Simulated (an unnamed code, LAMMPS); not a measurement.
## A ladder of settings on glassy 64SiO2-28Al2O3-4SrO-4Li2O (mol %) (88 atoms)

One fixed geometry of glassy 64SiO2-28Al2O3-4SrO-4Li2O (mol %) (88 atoms) is solved on a ladder of settings. A setting counts as converged where the r.m.s. difference of forces stays under 1 % of the r.m.s. force.

Main program and level: unnamed code; Kohn-Sham DFT, PBE, PAW (set soft_2), plane waves.

Most raw output is cut from this account.

**1. The structure**

The cell holds 88 atoms: 16 Si, 14 Al, 1 Sr, 2 Li and 55 O. Cell: a = 10.156 Å, b = 10.156 Å, c = 10.156 Å, α = 90.0°, β = 90.0°, γ = 90.0°. 88 atoms (16 Si, 14 Al, 1 Sr, 2 Li, 55 O) placed at random at 2.58 g/cm³, melted at 4000 K for 10 ps at fixed volume with the Morse and Coulomb pair potential with partial charges (Pedone, Malavasi, Menziani, Cormack and Segre, J. Phys. Chem. B 110, 11780 (2006)). Quenched from 4000 K to 300 K at 200 K/ps and fixed volume, held 10 ps at zero pressure.

Before any run, some limits are plain. The quench rate of 200 K/ps is many orders above laboratory rates, so the cell is likely richer in defects and strain than a real sample. The network of bonds at the start is that of the classical potential that made the cell, and needn't be the one that DFT or experiment would give. Only the Γ point is sampled in the main run, in a cell whose shortest periodic width is 10 Å.

**2. How the cell was made**

A classical potential supplies the starting structure, since it reaches far longer times than DFT.

This step: classical MD, Morse and Coulomb pair potential with partial charges (Pedone, Malavasi, Menziani, Cormack and Segre, J. Phys. Chem. B 110, 11780 (2006)) (LAMMPS 22 Jul 2025 - Update 4).

in.lmp reads:

```
# melt-quench of Si16Al14Sr1Li2O55
units metal
atom_style charge
boundary p p p
region box block 0 10.5166 0 10.5166 0 10.5166
create_box 5 box
mass 1 28.0850   # Si
mass 2 26.9815   # Al
mass 3 87.6200   # Sr
mass 4 6.9400   # Li
mass 5 15.9990   # O
create_atoms 1 random 16 382916 NULL overlap 1.5 maxtry 2000
create_atoms 2 random 14 382923 NULL overlap 1.5 maxtry 2000
create_atoms 3 random 1 382930 NULL overlap 1.5 maxtry 2000
create_atoms 4 random 2 382937 NULL overlap 1.5 maxtry 2000
create_atoms 5 random 55 382944 NULL overlap 1.5 maxtry 2000
pair_style hybrid/overlay pedone 5.5 coul/long 8.0
pair_coeff * * coul/long
pair_coeff 1 5 pedone 0.340554 2.006700 2.100000 1   # Si-O
pair_coeff 2 5 pedone 0.361581 1.900442 2.164818 0.9   # Al-O
pair_coeff 3 5 pedone 0.019623 1.886000 3.328330 3   # Sr-O
pair_coeff 4 5 pedone 0.001114 3.429506 2.681360 1   # Li-O
pair_coeff 5 5 pedone 0.042395 1.379316 3.618701 22   # O-O
set type 1 charge 2.4
set type 2 charge 1.8
set type 3 charge 1.2
set type 4 charge 0.6
set type 5 charge -1.2
kspace_style pppm 1.0e-4
neigh_modify delay 0 every 1 check yes
thermo_style custom step time temp pe press density
thermo_modify norm yes
timestep 0.002
thermo 100
# [... 15 lines left out ...]
fix md all nvt temp 4000 300 0.2
run 9250 post no
unfix md
thermo 1666
fix md all npt temp 300 300 0.2 iso 0 0 2
run 5000 post no
unfix md
write_dump all custom glass.dump id type xs ys zs modify sort id
```

The run is started by

```bash
$ lmp -in in.lmp -log none -nocite
```

**3. Plane-wave single point**

The first run fixes the reference, at a cutoff of 420 eV.

input.yaml reads:

```yaml
crystal:
  lattice:
    - [10.15633, 0.0, 0.0]
    - [0.0, 10.15633, 0.0]
    - [0.0, 0.0, 10.15633]
  atoms:
    - { symbol: Si, position: [0.57164, 0.85166, 0.87238] }
    - { symbol: Si, position: [0.70185, 0.50802, 0.22239] }
    - { symbol: Si, position: [0.16538, 0.4681, 0.62102] }
    - { symbol: Si, position: [0.65032, 0.05705, 0.67123] }
    - { symbol: Si, position: [0.05353, 0.20927, 0.26053] }
    - { symbol: Si, position: [0.28488, 0.82039, 0.97274] }
    - { symbol: Si, position: [0.41053, 0.21742, 0.6904] }
    - { symbol: Si, position: [0.7754, 0.85705, 0.49682] }
[... 76 atom lines left out ...]
    - { symbol: O, position: [0.45487, 0.09155, 0.17433] }
    - { symbol: O, position: [0.88816, 0.85416, 0.10945] }
    - { symbol: O, position: [0.46819, 0.53335, 0.49448] }
    - { symbol: O, position: [0.60625, 0.92814, 0.7435] }
kpoints:
  mp_grid: { grid: [1, 1, 1] }
hamiltonian:
  xc: pbe
scf:
  occupations: { method: fixed }
output:
  forces: true
  stress: true
  populations: intrinsic
  dos:
    method: { smearing: { sigma: 0.15 } }
    de: 0.1
    projected: { site_lists: { Al: [Al], Li: [Li], O: [O], Si: [Si], Sr: [Sr] } }
  eigenvalues: true
  write_density: true
  write_potential: true
  volumetric_format: npy
```

The run is started by

```bash
$ dft run input.yaml --threads 4 --pin off --max-ram 8192MiB --backend cpu --events-out ev --progress --plain --runs-dir out
```

It took 15 s on 4 threads of Arm Neoverse V2, shared host; peak memory 1.3 GiB.

Numbers from this run:

```yaml
free_energy: -52958.0434 eV
free_energy_per_atom: -601.7959 eV/atom
scf_cycles: 9
pressure: 10.32 GPa
r_m_s_force_component: 1.185 eV/Å
longest_force: 4.967 eV/Å
fermi_energy: 4.611 eV
spacing_of_highest_filled_and_lowest_empty_level: 3.717 eV
```

The r.m.s. force component of 1.2 eV/Å and the pressure of 10 GPa set the scale for the differences below.

**4. Cutoff 300 eV**

A lower cutoff means fewer plane waves; the question is what that does to the forces. It goes from 420 to 300 eV.

input.yaml, the sections that differ from step 3:

```yaml
output:
  forces: true
  stress: true
  populations: true
  dos:
    method: { smearing: { sigma: 0.08 } }
    de: 0.1
    projected: { site_lists: { Al: [Al], Li: [Li], O: [O], Si: [Si], Sr: [Sr] } }
  eigenvalues: true
basis:
  ecutwfc: "300 eV"
# crystal, kpoints, hamiltonian, scf: as in step 3
```

Run time: 9.3 s. Hardware: 4 threads; peak memory 0.89 GiB; 34 s of CPU time.

The program notes that the cutoff lies under the one recommended for these potentials.

Forces differ from the reference by 39 meV/Å r.m.s., 3.3 % of their size, over a tolerance of 1 %; the energy by +295 meV/atom, the pressure by +0.15 GPa and the gap by -0.040 eV. The setting is coarser than the default on purpose.

**5. K-mesh 2×2×2**

Large cells are often run on few k-points; this run checks whether the reference had enough.

input.yaml, the sections that differ from step 4:

```yaml
kpoints:
  mp_grid: { grid: [2, 2, 2] }
output:
  forces: true
  stress: true
  populations: intrinsic
  dos:
    method: { smearing: { sigma: 0.08 } }
    de: 0.1
    projected: { site_lists: { Al: [Al], Li: [Li], O: [O], Si: [Si], Sr: [Sr] } }
  eigenvalues: true
# crystal, hamiltonian, scf: as in step 4
# basis: removed
```

Wall time 1.9 min (4 threads); peak memory 6.2 GiB.

Forces differ from the reference by 5.2 meV/Å r.m.s., 0.44 % of their size, within a tolerance of 1 %; the energy by -1.3 meV/atom and the pressure by +0.021 GPa. It took 1.9 min and 9 cycles; the reference's time can't be set against it, since the two runs asked for unlike analyses.

**6. Dispersion D4**

Semilocal functionals miss long-range dispersion, so a term for it is added. Such a term doesn't depend on the density, so the levels stay.

This step: Kohn-Sham DFT, PBE+D4, PAW (set soft_2), plane waves (unnamed code).

input.yaml, as its differences from that of step 5:

```diff
@@ -8,5 +8,6 @@
 kpoints:
-  mp_grid: { grid: [2, 2, 2] }
+  mp_grid: { grid: [1, 1, 1] }
 hamiltonian:
   xc: pbe
+  dispersion: d4
 scf:
@@ -16,3 +17,3 @@
   stress: true
-  populations: intrinsic
+  populations: true
   dos:
```

The job ended after 14 s (4 threads; peak memory 1.3 GiB; 52 s of CPU time).

The program notes that the dispersion model switches parameters near this geometry.

Forces differ from the reference by 11 meV/Å r.m.s., 0.89 % of their size; the pressure by -2.5 GPa. The program warns that the dispersion model switches parameters near this geometry, so part of the change in forces and pressure may be an artefact.

**7. Cutoff 350 eV**

A lower cutoff means fewer plane waves; the question is what that does to the forces. It goes from 420 to 350 eV.

This step: Kohn-Sham DFT, PBE, PAW (set soft_2), plane waves (unnamed code).

input.yaml, the sections that differ from step 6:

```yaml
hamiltonian:
  xc: pbe
output:
  forces: true
  stress: true
  populations: intrinsic
  dos:
    method: { smearing: { sigma: 0.1 } }
    de: 0.1
    projected: { site_lists: { Al: [Al], Li: [Li], O: [O], Si: [Si], Sr: [Sr] } }
  eigenvalues: true
basis:
  ecutwfc: "350 eV"
# crystal, kpoints, scf: as in step 6
```

Elapsed: 9.8 s, on 4 threads; peak memory 1 GiB.

Forces differ from the reference by 9.4 meV/Å r.m.s., 0.80 % of their size, within a tolerance of 1 %; the energy by +56 meV/atom, the pressure by -0.083 GPa and the gap by -0.013 eV.

**8. Own harder PAW set (930 eV)**

The potentials are swapped, which tests an error that a higher cutoff doesn't remove. The valence count goes from 452 to 564 electrons, so the frozen core changes too. Besides, the cutoff goes from 420 to 930 eV.

This step: Kohn-Sham DFT, PBE, PAW (dft set), plane waves (unnamed code).

input.yaml, the sections that differ from step 7:

```yaml
hamiltonian:
  xc: pbe
  pseudopotentials: { kind: paw, source: dft }
output:
  forces: true
  stress: true
  populations: true
  dos:
    method: { smearing: { sigma: 0.08 } }
    de: 0.1
    projected: { site_lists: { Al: [Al], Li: [Li], O: [O], Si: [Si], Sr: [Sr] } }
  eigenvalues: true
# crystal, kpoints, scf: as in step 7
# basis: removed
```

The job ended after 50 s (4 threads; peak memory 4.3 GiB).

Keys that differ from the reference: hamiltonian.pseudopotentials.kind = "paw" and hamiltonian.pseudopotentials.source = "dft".

Forces differ from the reference by 8.3 meV/Å r.m.s., 0.70 % of their size; the pressure by -0.026 GPa and the gap by +0.017 eV. It took 50 s and 13 cycles; the reference's time can't be set against it, since the two runs asked for unlike analyses.

**9. Functional BLYP**

BLYP pairs Becke exchange with LYP correlation, a common choice for molecules and liquids; it tends to underbind solids.

This step: Kohn-Sham DFT, BLYP, PAW (set soft_2), plane waves (unnamed code).

input.yaml, as its differences from that of step 8:

```diff
@@ -10,4 +10,3 @@
 hamiltonian:
-  xc: pbe
-  pseudopotentials: { kind: paw, source: dft }
+  xc: blyp
 scf:
```

Wall time 15 s (4 threads); peak memory 1.3 GiB.

Forces differ from the reference by 38 meV/Å r.m.s., 3.2 % of their size; the pressure by +1.8 GPa and the gap by +0.098 eV.

**10. Support functions medium**

The cell is solved in localised support functions. Besides, the program derives a nominal cutoff of 464 eV for this run, against the reference's 420.

This step: Kohn-Sham DFT, PBE, PAW (set soft_2), localised support functions (medium) (unnamed code).

input.yaml, the sections that differ from step 9:

```yaml
hamiltonian:
  xc: pbe
scf:
  occupations: { method: fixed }
  eigensolver: { kind: { support_functions: { accuracy: medium } } }
  max_iter: 150
output:
  forces: true
  stress: true
  populations: true
  dos:
    method: { smearing: { sigma: 0.1 } }
    de: 0.1
    projected: { site_lists: { Al: [Al], Li: [Li], O: [O], Si: [Si], Sr: [Sr] } }
  eigenvalues: true
# crystal, kpoints: as in step 9
```

Wall time 2.1 min (4 threads); peak memory 2.7 GiB; 8.2 min of CPU time.

The program notes that the band table was not solved further than the SCF left it and it switched symmetry off.

Keys that differ from the reference: support_functions.accuracy = "medium" and scf.max_iter = 150.

Forces differ from the reference by 0.82 meV/Å r.m.s., 0.069 % of their size, well within a tolerance of 1 %; the energy by -4.9 meV/atom. It took 2.1 min and 13 cycles; the reference's time can't be set against it, since the two runs asked for unlike analyses.

**11. Functional r2SCAN (500 eV)**

The meta-GGA r2SCAN uses the kinetic energy density as well as the density and its gradient. Besides, the cutoff goes from 420 to 500 eV.

This step: Kohn-Sham DFT, r2SCAN, PAW (set soft_2), plane waves (unnamed code).

input.yaml, the sections that differ from step 10:

```yaml
hamiltonian:
  xc: r2scan
scf:
  occupations: { method: fixed }
output:
  forces: true
  stress: true
  populations: true
  dos:
    method: { smearing: { sigma: 0.08 } }
    de: 0.1
    projected: { site_lists: { Al: [Al], Li: [Li], O: [O], Si: [Si], Sr: [Sr] } }
  eigenvalues: true
# crystal, kpoints: as in step 10
```

Elapsed: 33 s, on 4 threads; peak memory 2.6 GiB; 2.1 min of CPU time.

Forces differ from the reference by 125 meV/Å r.m.s., 11 % of their size; the pressure by -5.1 GPa and the gap by +0.61 eV. It took 33 s and 9 cycles; the reference's time can't be set against it, since the two runs asked for unlike analyses.

**12. All settings compared**

Each row is set against the plane-wave reference (Kohn-Sham DFT, PBE, PAW (set soft_2), plane waves; r.m.s. force component 1.18 eV/Å). Energies are set beside the reference only for runs with its functional, potentials and electron count. The program adds a Pulay correction for the finite basis to its stress, so pressure follows the cutoff otherwise than in a code without one. Times are for 4 threads of Arm Neoverse V2, shared host. The reference's time includes grids, which some other runs skip.

```tsv
run	Δ force, r.m.s. (meV/Å)	share of r.m.s. force (%)	Δ energy (meV/atom)	Δ pressure (GPa)	Δ gap (eV)	cycles	time	host memory (GiB)
reference	-	-	-	-	-	9	15 s	1.3
cutoff 300 eV	38.5	3.25	295	0.146	-0.0397	10	9.3 s	0.89
k-mesh 2×2×2	5.18	0.437	-1.29	0.0214	-0.0024	9	1.9 min	6.2
dispersion D4 ‡	10.5	0.887	-	-2.54	0	9	14 s	1.3
cutoff 350 eV	9.43	0.796	56.1	-0.0829	-0.0127	9	9.8 s	1.0
own harder PAW set (930 eV)	8.32	0.702	-	-0.0259	0.0169	13	50 s	4.3
functional BLYP	38.3	3.23	-	1.82	0.0983	10	15 s	1.3
support functions medium	0.816	0.0688	-4.93	0.0113	6.0e-4	13	2.1 min	2.7
functional r2SCAN (500 eV)	125	10.6	-	-5.13	0.608	9	33 s	2.6
```

‡ The program warns that the dispersion model switches parameters near this geometry, so part of these differences may be an artefact.

(Continued in part 2 of 2.)

[Logs are printed without paths, hosts, clocks, repeated set-up lines and the standing remarks that a program may print on its own settings, such as how far it seeks lower states.]

[Hosts, paths, dates, database ids (printed as entryN), source tags and the programs' standing remarks are cut or masked in the printed files.]
